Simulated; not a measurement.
## What other settings do to the phonons of Ra (Im-3m, 1 atom in the cell)

Which inputs matter for the phonons of Ra (Im-3m, 1 atom in the cell), and which break the run?

Program: an electronic-structure code. Level of theory: DFT PBEsol, scalar-relativistic, plane waves, PAW. Results are calculated unless marked as measured.

**1. The structure**

Symmetry: Im-3m, No. 229, cubic system. Conventional cell: a = 5.148 Å, b = 5.148 Å, c = 5.148 Å, α = 90.00°, β = 90.00°, γ = 90.00°. Nearest to Ra lie 8 Ra at 4.46 Å.

**2. The dispersion**

Stability and thermal properties need the whole zone. Linear response on a 4×4×4 q mesh gives force constants as far as a supercell of that size would.

File input.yaml:

```yaml
crystal:
  lattice:
    - [-2.574, 2.574, 2.574]
    - [2.574, -2.574, 2.574]
    - [2.574, 2.574, -2.574]
  atoms:
    - { symbol: Ra, position: [0.0, 0.0, 0.0] }
kpoints:
  mp_grid: { grid: [12, 12, 12] }
hamiltonian:
  xc: pbesol
scf:
  occupations: { method: methfessel_paxton, width: 0.2 }
output:
  eigenvalues: true
phonons:
  method: dfpt
  qmesh: [4, 4, 4]
  temperatures: { t_max: 400, t_step: 50 }
  qpath:
    path:
      - [[0.0, 0.0, 0.0], [0.5, -0.5, 0.5], [0.0, 0.0, 0.5], [0.0, 0.0, 0.0], [0.25, 0.25, 0.25], [0.5, -0.5, 0.5]]
      - [[0.25, 0.25, 0.25], [0.0, 0.0, 0.5]]
    npoints: 10
```

The run is started by

```bash
> dft run input.yaml --threads 8 --pin off --max-ram 14336MiB --backend cpu --events-out ev --progress --plain --runs-dir out
```

Numbers of over 12 decimals in the logs are rounded to 6 here.

The log of the run:

```text
Engine: dft, x86_64-unknown-linux-gnu
Pseudopotentials: kind: paw
Pseudopotential: Ra, paw, valence charge 20, recommended cutoff 540 eV (normal), Ra.paw
Functional definition: PBEsol
  exchange = pbesol_x
  correlation = pbesol_c
Crystal: 1 atoms, lattice volume = 68.216 Å³
Basis set: ecut = 540 eV, 1961 PW (Γ), exchange–correlation on 80×80×80 points (8 copies of the dense FFT grid, shifted against one another)
Bands: 14, of which v1, the nominal top of the filled ones, is band 10 counted from 1 (9 counted from 0)
Symmetry: 48 space group operations
k-points: 72 of 1728
Non-local potential: Ra, projectors of the file, l = 0: 3, l = 1: 3, l = 2: 3, l = 3: 3
PAW form: soft (Blöchl's): semilocal exchange-correlation on the pseudo side does not see the compensation charge
PAW frozen core: Ra, regenerated for the run's functional, and the local potential with it (the file was generated under x = pbe(κ = 0.804, μ = 0.219515), c = pbe(β = 0.066725))
PAW one-centre angular grid: Ra, 590 points (default); XC on 64 Gauss nodes
Initial density: superposition of atomic densities (chi_scale 0.1, normalization cell)
Initial wavefunctions: pseudopotential atomic-orbital guess
Functional: x = pbesol(κ = 0.804, μ = 0.123457), c = pbesol(β = 0.046)
SCF iter   1: F=—  HF=-15185.394790 eV  |F-HF|=—  |Δ(HF+E_count)|=         —  Δρ=4.79e-3  dr2=2.35e-2  ethr=3.10e-3  ⟨swp⟩=6.3  Hψ=6454  notcnv=0
preconditioner: auto → Kerker (q_TF=auto, 2.224 Å⁻¹)  [metal: Δε(μ)=0.049 eV  Ē_g=3.133 eV  σ=0.200 eV  W_gap=0.20  n_scr=12 (ndim 8)  ℏωp=6.4 eV  f_vac=0.000  D(μ)=1.17/eV (n_scr^D=12)]
SCF iter   2: F=—  HF=-15185.390620 eV  |F-HF|=—  |Δ(HF+E_count)|=   4.17e-3  S|Δr|=    0.00e0  Δρ=2.76e-3  dr2=9.46e-3  ethr=1.17e-4  ⟨swp⟩=1.5  Hψ=1623  notcnv=0
SCF iter   3: F=—  HF=-15185.388522 eV  |F-HF|=—  |Δ(HF+E_count)|=   2.10e-3  S|Δr|=    0.00e0  Δρ=7.57e-4  dr2=7.41e-4  ethr=4.73e-5  ⟨swp⟩=2.3  Hψ=1499  notcnv=0
SCF iter   4: F=—  HF=-15185.388455 eV  |F-HF|=—  |Δ(HF+E_count)|=   6.72e-5  S|Δr|=    0.00e0  Δρ=1.81e-4  dr2=1.81e-5  ethr=3.71e-6  ⟨swp⟩=2.0  Hψ=1318  notcnv=0
SCF iter   5: F=—  HF=-15185.388457 eV  |F-HF|=—  |Δ(HF+E_count)|=   1.51e-6  S|Δr|=    0.00e0  Δρ=2.21e-5  dr2=2.76e-7  ethr=9.06e-8  ⟨swp⟩=1.1  Hψ=1066  notcnv=0
SCF iter   6: F=—  HF=-15185.388457 eV  |F-HF|=—  |Δ(HF+E_count)|=   6.20e-7  S|Δr|=    0.00e0  Δρ=4.77e-6  dr2=1.18e-8  ethr=1.38e-9  ⟨swp⟩=2.7  Hψ=1768  notcnv=0
SCF iter   7: F=—  HF=-15185.388457 eV  |F-HF|=—  |Δ(HF+E_count)|=   1.21e-8  S|Δr|=    0.00e0  Δρ=8.12e-7  dr2=4.25e-10  ethr=5.91e-11  ⟨swp⟩=2.0  Hψ=1328  notcnv=0
SCF iter   8: F=—  HF=-15185.388457 eV  |F-HF|=—  |Δ(HF+E_count)|=  6.55e-11  S|Δr|=    0.00e0  Δρ=1.78e-7  dr2=2.92e-11  ethr=2.13e-12  ⟨swp⟩=2.0  Hψ=1414  notcnv=0
SCF iter   9: F=-15185.388457 eV  HF=-15185.388457 eV  |F-HF|=3.64e-12  |Δ(HF+E_count)|=  1.09e-11  S|Δr|=    0.00e0  Δρ=3.13e-8  dr2=6.14e-13  ethr=1.00e-12  ⟨swp⟩=6.5  Hψ=4726  notcnv=0
SCF 1 converged in 9 iterations: F = -15185.388457 eV  dr2 = 6.14e-13
  greatest PAW one-centre occupation: 0.994 electrons in one spin orbital (limit 2), on the Ra atom at site 0 (counted from 0), in its partial waves of l = 2
NSCF: frozen V_eff on 72 k-points
NSCF: frozen V_eff on 163 k-points
DFPT response loops at q = (0, 0, 0) (fractional): preconditioner auto → Kerker (q_TF=auto, 2.224 Å⁻¹) (partly filled bands, converged f_vac=0.000); β = 1.00, the filter's whole step (`scf.mixing.beta` (0.50) is not read by the response loops under this deck's `scf.mixing.preconditioner`; to damp them name `kerker` or `kerker_dos`, under which they read `scf.mixing.beta`, and type it under 1.00, their step now; both keys bind the ground state too); Broyden in place of MSR1
NSCF: frozen V_eff on 1872 k-points
DFPT response loops at q = (0, 0, 0.25) (fractional): mixed as the last ones told, above
NSCF: frozen V_eff on 952 k-points
DFPT response loops at q = (0, 0, -0.5) (fractional): mixed as the last ones told, above
NSCF: frozen V_eff on 3456 k-points
DFPT response loops at q = (0, 0.25, 0.25) (fractional): mixed as the last ones told, above
NSCF: frozen V_eff on 524 k-points
DFPT response loops at q = (0.25, 0.25, 0.25) (fractional): mixed as the last ones told, above
NSCF: frozen V_eff on 1020 k-points
DFPT response loops at q = (0.25, 0.25, -0.25) (fractional): mixed as the last ones told, above
NSCF: frozen V_eff on 1872 k-points
DFPT response loops at q = (0.25, -0.5, -0.5) (fractional): mixed as the last ones told, above
NSCF: frozen V_eff on 326 k-points
DFPT response loops at q = (-0.5, -0.5, -0.5) (fractional): mixed as the last ones told, above
SCF converged after 9 iterations
Stability not checked: this state was not tested for a lower state beside it, because cold or Methfessel-Paxton smearing, or corrected tetrahedra, fill the levels in a way that the test cannot read (fill_not_monotonic; see scf.lower_state_search)
Free energy (F): -15185.388457 eV
Harris-Foulkes:  -15185.388457 eV  (|F-HF|=3.64e-12)
Internal energy: -15185.387775 eV  (E = F + TS)
E sigma→0 (E₀):  -15185.388287 eV
Entropy (-TS):   -0.000683 eV (-0.683 meV/atom)
Fermi energy:    7.442132 eV
--- Per-component energies (eV) ---
  E_band       = -638.235954
  E_kinetic    = 323.325912
  E_local      = -3384.233294  (includes V_loc(G=0)·N_el)
  E_nonlocal   = 488.364907
  E_hartree    = 1275.037169
  E_xc         = -592.388704
  E_vxc        = -193.576399  (∫ρ·V_xc dr)
  E_paw        = -11259.828185  (= ΣΔE_a)
  E_vpaw       = -422.192324  (= ΣTr[D̂ρ^β])
  E_aug_tail   = 0.000878  (compensation charges beyond the density's cutoff)
  E_ewald      = -2035.884673
  E_core_change = 0.218214  (= ΣΔE_core)
  E_smearing   = -0.000683  (= −TS)
  E_closure    = -0.000000  (closes the sum)
  Σ components = -15185.388457   (vs F -15185.388457, Δ=0.00e0)
--- Band table (eV; the first three rows and the last of 72) ---
  k-point 0: bands = [... 6 lower, -4.8398, -4.8398, -4.8398, 4.2622, 9.5511, 9.5511, 9.5511, 11.0997]
  k-point 1: bands = [... 6 lower, -4.8856, -4.8534, -4.8402, 4.4092, 9.4067, 9.4507, 9.6842, 10.7769]
  k-point 2: bands = [... 6 lower, -5.0064, -4.8900, -4.8412, 4.8178, 9.0904, 9.0970, 10.0762, 10.6175]
  k-point 71: bands = [... 6 lower, -5.2602, -5.2602, -5.2602, 6.9544, 6.9544, 11.4356, 11.4356, 11.4356]
--- Phonons (Γ-DFPT): 1 representative perturbation + reference (Σ response iterations 3) ---
  ASR residual: 6.144e-5 → 0.000e0 eV/Å²; symmetrization residual: 1.698e-11 eV/Å²
  ASR residual per site (eV/Å²): 6.14e-5
  Γ frequencies (cm⁻¹): 0.00 0.00 0.00
--- Phonons (arbitrary-q DFPT): 8 irreducible q on the 4×4×4 mesh ---
  q = [0.0000, 0.0000, 0.0000] (star 1, of the zone-centre solve; hermiticity 6.10e-8, symmetrization 2.76e-7): -0.00 0.00 0.00
  q = [0.0000, 0.0000, 0.2500] (star 12, 2 solved perturbations in 1446 linear systems a pass and spin channel, the states on 936 of 1728 k-point pairs; hermiticity 1.02e-11, symmetrization 4.80e-11): 11.06 29.51 39.04
  q = [0.0000, 0.0000, -0.5000] (star 6, 2 solved perturbations in 756 linear systems a pass and spin channel, the states on 476 of 1728 k-point pairs; hermiticity 3.21e-12, symmetrization 2.52e-12): 15.21 43.15 58.44
  q = [0.0000, 0.2500, 0.2500] (star 24, 2 solved perturbations in 2664 linear systems a pass and spin channel, the states on 1728 of 1728 k-point pairs; hermiticity 6.65e-6, symmetrization 2.91e-12): 26.69 41.97 53.88
  q = [0.2500, 0.2500, 0.2500] (star 2, 1 solved perturbation on 262 of 1728 k-point pairs; hermiticity 2.69e-12, symmetrization 1.60e-11): 42.20 42.20 42.20
  q = [0.2500, 0.2500, -0.2500] (star 6, 2 solved perturbations in 804 linear systems a pass and spin channel, the states on 510 of 1728 k-point pairs; hermiticity 3.21e-12, symmetrization 1.12e-11): 34.96 41.07 41.07
  q = [0.2500, -0.5000, -0.5000] (star 12, 2 solved perturbations in 1446 linear systems a pass and spin channel, the states on 936 of 1728 k-point pairs; hermiticity 2.14e-12, symmetrization 2.63e-12): 38.73 50.37 58.11
  q = [-0.5000, -0.5000, -0.5000] (star 1, 1 solved perturbation on 163 of 1728 k-point pairs; hermiticity 6.51e-13, symmetrization 6.21e-12): 58.20 58.20 58.20
  sum rule: each row above includes the acoustic sum rule's correction from the zone centre's row sums; it moved no ω² by more than (0.27 cm⁻¹)²
  mesh force constants: q→R imaginary residual 0.00e0; ASR residual 6.144e-5 → 0.000e0 eV/Å²; symmetrization residual 8.882e-16 eV/Å²
  interpolated dispersion: 62 rows × 3 modes
  density of states and harmonic sums: on the 20×20×20 q-mesh, interpolated from the force constants of a 4×4×4 supercell (no non-analytic term)
  largest difference from the sums on the solved wave vectors: F 4.32e-3 eV, S 1.48e-5 and C_V 4.01e-6 eV/K
  zero-point energy: 0.007296 eV/cell   skipped modes (ω ≤ 0): 3   left out of the sums: 1.25e-4 of the cell's modes: C_V's classical limit lies that fraction below 3 k_B per atom; for a crystal, a wire or a layer, F and S can be off by more, and a phonons.interpolated_qmesh denser along its periods is the remedy for the sampling
```

Wall time 54 s (8 threads of AMD EPYC 9R45, shared host); peak memory 5.4 GiB.

Reading the cycles: dr2 is the Hartree energy of the density residual (eV), the measure of convergence; HF is the Harris–Foulkes estimate of the energy, which meets the free energy F at convergence.

Numbers from this step:

```yaml
volume_per_atom: 68.22 Å³
gap_on_the_k_mesh: 0 eV
sum_rule_residual_before_enforcement: 6.14e-5 eV/Å²
lowest_frequency_on_the_path: 0 cm⁻¹
highest_frequency_on_the_path_or_at_a_solved_wavevector: 58.44 cm⁻¹
mean_frequency: 39.2 cm⁻¹
debye_temperature_second_moment: 77 K
logarithmic_mean_frequency: 36.4 cm⁻¹
lowest_mode_on_the_q_mesh_acoustic_modes_at_gamma_apart: 11.06 cm⁻¹
zero_point_energy_per_atom: 7.3 meV
heat_capacity_at_300_k: 24.86 J/(mol atoms K)
vibrational_entropy_at_300_k: 68.54 J/(mol atoms K)
```

Frequencies (cm⁻¹) solved at each irreducible wavevector; negative means imaginary. Frequencies by wavevector, by row:

```csv
q in reciprocal lattice units,star,mode 1,mode 2,mode 3
0 0 0,1,0,0,0
0 0 0.25,12,11.1,29.5,39
0 0 -0.5,6,15.2,43.1,58.4
0 0.25 0.25,24,26.7,42,53.9
0.25 0.25 0.25,2,42.2,42.2,42.2
0.25 0.25 -0.25,6,35,41.1,41.1
0.25 -0.5 -0.5,12,38.7,50.4,58.1
-0.5 -0.5 -0.5,1,58.2,58.2,58.2
```

Symmetry leaves 8 wavevectors to solve. The lowest mode among them, the acoustic zeros apart, lies at q = (0, 0, 0.25) and is real, 11.1 cm⁻¹.

**3. Test: SCF threshold 1e-05 eV**

The change under test: SCF threshold 1e-05 eV. Left out, the threshold of a response run is 1e-10 eV or tighter, since second derivatives need a tighter ground state than energies do; the typed value is looser. Against the base run the input also has a 2×2×2 q mesh and a cap on SCF iterations.

input.yaml, as its differences from that of step 2:

```diff
@@ -13,2 +13,4 @@
   occupations: { method: methfessel_paxton, width: 0.2 }
+  max_iter: 60
+  convergence: { dr2_threshold: 1.0e-05 }
 output:
@@ -17,3 +19,3 @@
   method: dfpt
-  qmesh: [4, 4, 4]
+  qmesh: [2, 2, 2]
   temperatures: { t_max: 400, t_step: 50 }
```

The log of the run:

```text
[...]
Crystal: 1 atoms, lattice volume = 68.216 Å³
Basis set: ecut = 540 eV, 1961 PW (Γ), exchange–correlation on 80×80×80 points (8 copies of the dense FFT grid, shifted against one another)
Bands: 14, of which v1, the nominal top of the filled ones, is band 10 counted from 1 (9 counted from 0)
Symmetry: 48 space group operations
k-points: 72 of 1728
[...]
SCF iter   1: F=—  HF=-15185.394790 eV  |F-HF|=—  |Δ(HF+E_count)|=         —  Δρ=4.79e-3  dr2=2.35e-2  ethr=3.10e-3  ⟨swp⟩=6.3  Hψ=6454  notcnv=0
[...]
SCF iter   5: F=-15185.388457 eV  HF=-15185.388457 eV  |F-HF|=7.55e-8  |Δ(HF+E_count)|=   4.34e-7  S|Δr|=    0.00e0  Δρ=2.27e-5  dr2=2.88e-7  ethr=5.00e-8  ⟨swp⟩=13.6  Hψ=10662  notcnv=0
SCF 1 converged in 5 iterations: F = -15185.388457 eV  dr2 = 2.88e-7
[...]
NSCF: frozen V_eff on 72 k-points
[...]
SCF converged after 5 iterations
[...]
Free energy (F): -15185.388457 eV
[...]
Internal energy: -15185.387775 eV  (E = F + TS)
E sigma→0 (E₀):  -15185.388287 eV
Entropy (-TS):   -0.000683 eV (-0.683 meV/atom)
Fermi energy:    7.442198 eV
[...]
--- Band table (eV; the first three rows and the last of 72) ---
  k-point 0: bands = [... 6 lower, -4.8398, -4.8398, -4.8398, 4.2623, 9.5512, 9.5512, 9.5512, 11.0997]
  k-point 1: bands = [... 6 lower, -4.8856, -4.8533, -4.8401, 4.4093, 9.4068, 9.4507, 9.6843, 10.7769]
  k-point 2: bands = [... 6 lower, -5.0063, -4.8900, -4.8411, 4.8179, 9.0905, 9.0971, 10.0763, 10.6175]
  k-point 71: bands = [... 6 lower, -5.2601, -5.2601, -5.2601, 6.9544, 6.9544, 11.4357, 11.4357, 11.4357]
[...]
ASR residual: 6.423e-2 → 0.000e0 eV/Å²; symmetrization residual: 1.502e-11 eV/Å²
  ASR residual per site (eV/Å²): 6.42e-2
  Γ frequencies (cm⁻¹): 0.00 0.00 0.00
--- Phonons (arbitrary-q DFPT): 3 irreducible q on the 2×2×2 mesh ---
[...]
interpolated dispersion: 62 rows × 3 modes
[...]
```

It took 9.9 s on 8 threads; peak memory 2.1 GiB.

The run finished. A setting was moved off its sound value on purpose, so it serves as a test and not as the result.

The fault put into the input: an SCF threshold too loose for phonons.

[end of part 1 of 2]

[Logs are printed without paths, hosts, clocks, repeated set-up lines and the standing remarks that a program may print on its own settings, such as how far it seeks lower states.]

[Hosts, paths, dates, database ids (printed as entryN), source tags and the programs' standing remarks are cut or masked in the printed files.]
